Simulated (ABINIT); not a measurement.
# KF (Carobbiite): G0W0 in ABINIT against the wavefunction cutoff in GW, part 2 of 2

Aim: move the wavefunction cutoff in GW of a G0W0 run on KF (Carobbiite) over a wide range.

ABINIT 10.8.3; LDA and many-body steps on it, plane waves. Known limits of the many-body steps: not at the basis limit; coarse k mesh.

So far. Step 2 (Screening, 4×4×4 mesh, 29 bands, screening to 106.1 eV): Local fields lower ε∞ by 10 %. On a Γ-centred mesh this coarse the value itself is usually too large, while a short band sum pulls it down. Step 5 (18 Ha): The gap on the mesh goes from 5.82 eV to 9.80 eV, a correction of +3.98 eV.

## (7) 27 Ha

This step: G0W0 on LDA, plane waves, norm-conserving pseudopotentials.

File run.abi:

```
acell 3*1.0 Angstrom
rprim 
  -0.000000000000 2.671850000000 2.671850000000
  2.671850000000 -0.000000000000 2.671850000000
  2.671850000000 2.671850000000 0.000000000000
ntypat 2
znucl 19 9
natom 2
typat 1 2
xred 
  0.000000000000 0.000000000000 0.000000000000
  0.500000000000 0.500000000000 0.500000000000
pp_dirpath "pseudos"
pseudos "K.upf, F.upf"
ecut 36
ngkpt 4 4 4
nshiftk 1
shiftk 0 0 0
kptopt 1
chksymbreak 0
istwfk *1
occopt 1
irdwfk 1
optdriver 4
nband 29
gwcalctyp 0
ecutsigx 27
symsigma 1
nkptgw 1
kptgw 
  0.0000000000 0.0000000000 0.0000000000
bdgw 
  6 12
ecuteps 3.9
irdscr 1
ppmodel 1
ecutwfn 27
indata_prefix "in"
outdata_prefix "out"
tmpdata_prefix "tmp"
```

On the command line:

```sh
OMP_NUM_THREADS=1 mpirun -n 4 abinit run.abi > log
```

Output:

```text
.Version 10.8.3 of ABINIT. v10.8.2 released Aug 2026.

 Symmetries : space group Fm -3 m (#225); Bravais cF (face-center cubic)
[... echo of the input left out ...]
== DATASET  1 ==================================================================
-   mpi_nproc: 4, omp_nthreads: 1 (-1 if OMP is not activated)

--- !DatasetInfo
iteration_state: {dtset: 1, }
dimensions: {natom: 2, nkpt: 8, mband: 29, nsppol: 1, nspinor: 1, nspden: 1, mpw: 1759, }
cutoff_energies: {ecut:  27.0, pawecutdg:  -1.0, }
[...]
10  10.239 -11.047  -4.836  -2.417   0.892  -0.120  -7.661   3.386  13.625
       11  10.239 -11.047  -4.836  -2.417   0.892  -0.120  -7.661   3.386  13.625
       12  10.239 -11.047  -4.836  -2.417   0.892  -0.120  -7.661   3.386  13.625

== END DATASET(S) ==============================================================
================================================================================

 -outvars: echo values of variables after computation  --------
           etotal      0.0000000000E+00
            nband          29
             nkpt           8
          spgroup         225
 [... the other variables as echoed above ...]

 Calculation completed.
```

Elapsed: 2.6 s, on 4 MPI ranks of Arm Neoverse V1, shared host; peak memory 0.12 GiB.

Numbers from this step:

```yaml
g0w0_gap_on_the_points_computed: 9.901 eV
starting_gap_on_the_mesh: 5.821 eV
k_of_the_valence_top: 0, 0, 0
k_of_the_conduction_bottom: 0, 0, 0
least_direct_g0w0_gap_on_the_computed_points: 9.901 eV
```

Against the run before, the gap moves by +0.100 eV.

## (8) Screening, 4×4×4 mesh, 29 bands, screening to 106.1 eV

This step: RPA screening on LDA, plane waves, norm-conserving pseudopotentials.

Changes to run.abi since step 7:

```diff
@@ -23,16 +23,8 @@
 irdwfk 1
-optdriver 4
+optdriver 3
 nband 29
-gwcalctyp 0
-ecutsigx 27
-symsigma 1
-nkptgw 1
-kptgw 
-  0.0000000000 0.0000000000 0.0000000000
-bdgw 
-  6 12
 ecuteps 3.9
-irdscr 1
-ppmodel 1
-ecutwfn 27
+inclvkb 2
+awtr 1
+symchi 1
 indata_prefix "in"
```

Output:

```text
.Version 10.8.3 of ABINIT. v10.8.2 released Aug 2026.

 Symmetries : space group Fm -3 m (#225); Bravais cF (face-center cubic)
[... echo of the input left out ...]
== DATASET  1 ==================================================================
-   mpi_nproc: 4, omp_nthreads: 1 (-1 if OMP is not activated)

--- !DatasetInfo
iteration_state: {dtset: 1, }
dimensions: {natom: 2, nkpt: 8, mband: 29, nsppol: 1, nspinor: 1, nspden: 1, mpw: 2685, }
cutoff_energies: {ecut:  36.0, pawecutdg:  -1.0, }
[...]
--------------------------------------------------------------------------------
[... chi0 elements left out ...]
 For q-point:  0.000010 0.000020 0.000030
  dielectric constant =   1.9344
  dielectric constant without local fields =   2.1293

  Average fulfillment of the sum rule on Im[epsilon] for q-point    1 :     30.98  [%]
[... wings left out ...]
  q-point number  2        q = ( 0.250000, 0.000000, 0.000000) [r.l.u.]
--------------------------------------------------------------------------------
[... chi0 elements left out ...]
  Average fulfillment of the sum rule on Im[epsilon] for q-point    2 :     50.13  [%]

 [... 6 further q-points ...]
```

It took 4.3 s on 4 MPI ranks; peak memory 0.42 GiB; 17 s of CPU time.

Numbers from this step:

| Item | Value |
| --- | --- |
| ε∞ with local fields, on this mesh, along the program's q direction | 1.934 |
| the same without local fields | 2.129 |
| plasma frequency | 24.05 eV |
| plane waves in the screening matrix | 113 |

## (9) 36 Ha

This step: G0W0 on LDA, plane waves, norm-conserving pseudopotentials.

Changes to run.abi since step 8:

```diff
@@ -23,8 +23,15 @@
 irdwfk 1
-optdriver 3
+optdriver 4
 nband 29
+gwcalctyp 0
+ecutsigx 36
+symsigma 1
+nkptgw 1
+kptgw 
+  0.0000000000 0.0000000000 0.0000000000
+bdgw 
+  6 12
 ecuteps 3.9
-inclvkb 2
-awtr 1
-symchi 1
+irdscr 1
+ppmodel 1
 indata_prefix "in"
```

Output:

```text
.Version 10.8.3 of ABINIT. v10.8.2 released Aug 2026.

 Symmetries : space group Fm -3 m (#225); Bravais cF (face-center cubic)
[... echo of the input left out ...]
== DATASET  1 ==================================================================
-   mpi_nproc: 4, omp_nthreads: 1 (-1 if OMP is not activated)

--- !DatasetInfo
iteration_state: {dtset: 1, }
dimensions: {natom: 2, nkpt: 8, mband: 29, nsppol: 1, nspinor: 1, nspden: 1, mpw: 2685, }
cutoff_energies: {ecut:  36.0, pawecutdg:  -1.0, }
[...]
10  10.239 -11.047  -4.836  -2.418   0.893  -0.120  -7.661   3.386  13.624
       11  10.239 -11.047  -4.836  -2.418   0.893  -0.120  -7.661   3.386  13.624
       12  10.239 -11.047  -4.836  -2.418   0.893  -0.120  -7.661   3.386  13.624

== END DATASET(S) ==============================================================
================================================================================

 -outvars: echo values of variables after computation  --------
           etotal      0.0000000000E+00
            nband          29
             nkpt           8
          spgroup         225
 [... the other variables as echoed above ...]

 Calculation completed.
```

It took 2.8 s on 4 MPI ranks; peak memory 0.14 GiB.

Numbers from this step:

```
G0W0 gap on the points computed              : 9.927 eV
starting gap on the mesh                     : 5.821 eV
k of the valence top                         : 0, 0, 0
k of the conduction bottom                   : 0, 0, 0
least direct G0W0 gap on the computed points : 9.927 eV
```

Against the run before, the gap moves by +0.026 eV.

## (10) Side by side

Times are wall times on 4 MPI ranks of Arm Neoverse V1, shared host, good to a factor of about two. A run's time includes the screening step that it read.

```csv
run,mesh,bands,screening cutoff (eV),DFT gap (eV),gap on the mesh (eV),direct (eV),ε∞ used,time
10.8 Ha,4×4×4,29,106.1,5.821,9.499,9.499,2.01,5.5 s
18 Ha,4×4×4,29,106.1,5.821,9.801,9.801,1.95,5.5 s
27 Ha,4×4×4,29,106.1,5.821,9.901,9.901,1.94,7 s
36 Ha,4×4×4,29,106.1,5.821,9.927,9.927,1.93,7.1 s
```

## (11) Summary of results

```
10.8 Ha      : 9.499 eV
18 Ha        : 9.801 eV
27 Ha        : 9.901 eV
36 Ha        : 9.927 eV
known limits : not at the basis limit; coarse k mesh
```

**Reading.** The setting moved: wavefunction cutoff in GW. From 10.8 Ha to 36 Ha the gap moves by +0.43 eV. The last step still moves it by +0.026 eV. Bands and screening cutoff are coupled, so a series along one setting does not show full convergence. The exchange cutoff follows the wavefunction cutoff here. Bands and cutoff are finite, so the gap is not at the basis limit. The miss can reach some tenths of an eV and take either sign; the mesh is an error of its own. In the G0W0 runs levels were corrected at 1 k point alone, so a gap called «on the mesh» is the least over those, and an edge elsewhere would be missed. The 4×4×4 mesh is coarse for this cell, which bears on the long-range parts of exchange and screening.

[Paths, hosts, dates, memory and timing lines, banners, echoed tables and standing remarks are left out of the program output.]

[Logs are printed without paths, hosts, clocks, repeated set-up lines and the standing remarks that a program may print on its own settings, such as how far it seeks lower states.]

[Runs of the session that timed out or met a known fault of the program may be left out.]

[Hosts, paths, dates, database ids (printed as entryN), source tags and the programs' standing remarks are cut or masked in the printed files.]

[G0W0 gaps are taken among the corrected bands and points alone; a level outside them can change the order at an edge.]

[Where the unnamed code stands beside ABINIT at settings called matched, ABINIT's density can come from a denser mesh and the files from another edition; pairs whose starting gaps differed by over 0.03 eV were left out, so agreement reads better than it is.]
